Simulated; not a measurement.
### Quasi-harmonic thermodynamics of BP (F-43m)

Symmetry: F-43m, No. 216, cubic system. Conventional cell: a = 4.490 Å, b = 4.490 Å, c = 4.490 Å, α = 90.00°, β = 90.00°, γ = 90.00°. Nearest to B lie 4 P at 1.94 Å. P has 4 B at 1.94 Å nearest. Farther neighbours are not listed.

```xyz
2
Lattice="0.0000 2.2452 2.2452 2.2452 0.0000 2.2452 2.2452 2.2452 0.0000" Properties=species:S:1:pos:R:3 pbc="T T T"
B     0.0000    0.0000    0.0000
P     1.1226    1.1226    1.1226
```

```
method                                           : DFT LDA, scalar-relativistic, plane waves, PAW
program                                          : unnamed code
settings of one run                              : cutoff 487.2 eV, 12×12×12 k-mesh, fixed occupations, highest temperature 800 K, menu sort converge, 4×4×4 q-mesh
cost                                             : 8 runs, 23 min in all on 4 threads of Arm Neoverse V1, shared host (the runs of this entry)
notes                                            : The program’s warnings: phonon interpolation lacks quadrupole term and thermal expansion settings.
settings of these figures                        : LDA, 487.2 eV, k 12×12×12, q 4×4×4
volume expansion coefficient at 298 K            : 8.635 1e-6/K
C_P at 298 K                                     : 14.54 J/mol-atom/K
entropy at 298 K                                 : 9.890 J/mol-atom/K
isothermal bulk modulus at 298 K                 : 171.1 GPa
Grüneisen parameter at 298 K                     : 0.7006
volume at 298 K                                  : 11.42 Å³/atom
principal linear expansion coefficients at 298 K : 2.878, 2.878, 2.878 1e-6/K
```

Near room temperature BP expands by 8.63 × 10⁻⁶/K in volume by LDA, with C_P = 14.5 J/(mol K) per mole of atoms and B_T = 171 GPa. C_P at room temperature is 58 % of the classical 3R an atom, so the stiffest modes are still partly frozen out.

[Logs are printed without paths, hosts, clocks, repeated set-up lines and the standing remarks that a program may print on its own settings, such as how far it seeks lower states.]

[Hosts, paths, dates, database ids (printed as entryN), source tags and the programs' standing remarks are cut or masked in the printed files.]

[A step with changed settings may run another functional than the one named; its input shows which.]
